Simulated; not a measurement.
Records of electronic-structure calculations.

### Quasiparticle gap of Bi2Te3 (Tellurobismuthite)

The structure is trigonal, space group R-3m (No. 166). Conventional cell: a = 4.386 Å, b = 4.386 Å, c = 30.497 Å, α = 90.00°, β = 90.00°, γ = 120.00°. Nearest to Bi lie 6 Te at 3.07 to 3.25 Å. Nearest to Te lie 6 Bi at 3.25 Å. Nearest to Te lie 3 Bi at 3.07 Å. Farther neighbours and most contacts between anions are not listed.

```xyz
5
Lattice="2.1930 1.2661 10.1657 -2.1930 1.2661 10.1657 0.0000 -2.5323 10.1657" Properties=species:S:1:pos:R:3 pbc="T T T"
Bi    0.0000    0.0000   12.1988
Bi    0.0000    0.0000   18.2982
Te    0.0000    0.0000    0.0000
Te    0.0000    0.0000    6.3891
Te    0.0000    0.0000   24.1079
```

| Item | Value |
| --- | --- |
| method | G0W0 on HSE06, plane waves, PAW (and 1 further level or step) |
| program | unnamed code |
| settings of one run | cutoff 420 eV, 4×4×4 k-mesh, default PAW, empty bands 1087, screening cutoff 200 eV, screening contour deformation, QP bands (v2, c2) |
| cost | 2 runs, 5.9 min in all on 1 × NVIDIA H100 80GB HBM3 (shared by 6 runs) with 3 threads of AMD EPYC 7R13 (Zen 3), shared host (the runs of this entry) |
| notes | In doubt: masses and optical values from hybrid runs of this build are listed as unsure (in some of the runs), which bears on the screening that GW takes from such a start. The cell and positions come from the Crystallography Open Database and are kept as given unless a step says otherwise. Limits: mesh may overstate the screening; no spin-orbit coupling. No second run with other bands and screening cutoff is shown, so the distance to the basis limit is not known. On another start, G0W0@PBE runs of this series (4×4×4 mesh, soft_2 PAW; not shown as steps) give 0.425 eV with 217 bands and 60 eV, 0.489 eV with 544 bands and 120 eV and 0.522 eV with 1126 bands and 200 eV. The program doubts an edge level of G0W0@PBE with 544 bands (4×4×4, soft_2 PAW). Two runs of this series at another level, not shown as steps, test spin-orbit coupling. PBE+SOC against PBE: 0.154 − 0.292 = −0.138 eV. Mesh, set of files and cutoff are the same, but the valence top and conduction bottom lie at other k points, so this need not be the shift of one pair of states. The spin-orbit run sees mesh and listed points alone, so its gap is an upper bound: the coupling can move an edge off these points, and the change over the zone, its sign included where it is small, is not known. The differences hold parts that these runs do not separate: finite bands, cutoffs and mesh, points of the zone that were not corrected, the start of G0W0, spin-orbit coupling missing from it, static nuclei, no electron-hole attraction, and what each experiment reads as the gap. How much each gives is not known from the steps shown. The largest eigenvalue of the RPA ε∞ is large: 30 in G0W0@HSE06 (4×4×4, 1126 bands). A coarse mesh can overstate it where a direct gap is narrow; the runs shown don’t test that. |
| HSE06 gap over mesh and listed points | 0.641 eV, direct, at k = Γ |
| G0W0@HSE06 gap over 8 of 13 irreducible mesh points | 0.658 eV, direct, at k = Γ |
| GW settings | 4×4×4 mesh, 1087 empty bands, screening to 200 eV |
| known limits | finite bands, screening cutoff and k mesh; no spin-orbit coupling in G0W0; large ε∞ on the G0W0 mesh |

Over 8 of 13 irreducible mesh points the G0W0 gap is 0.658 eV, direct, at k = Γ. The HSE06 gap of this run on the mesh is 0.641 eV. The two states that bound the G0W0 gap lie that far apart at the start, so the correction of the gap is 0.658 − 0.641 = +0.017 eV. The valence state moves by 8.788 − 9.073 = −0.285 eV and the conduction state by 9.445 − 9.714 = −0.269 eV, on the run's own scale; how far single levels stand from their limit in bands is not shown.

[Paths, hosts, dates, memory and timing lines, banners, echoed tables and standing remarks are left out of the program output.]

[Logs are printed without paths, hosts, clocks, repeated set-up lines and the standing remarks that a program may print on its own settings, such as how far it seeks lower states.]

[Runs of the session that timed out or met a known fault of the program may be left out.]

[Cells called generated may have been cut or substituted from an entry of the Crystallography Open Database or the Materials Project.]

[Hosts, paths, dates, database ids (printed as entryN), source tags and the programs' standing remarks are cut or masked in the printed files.]
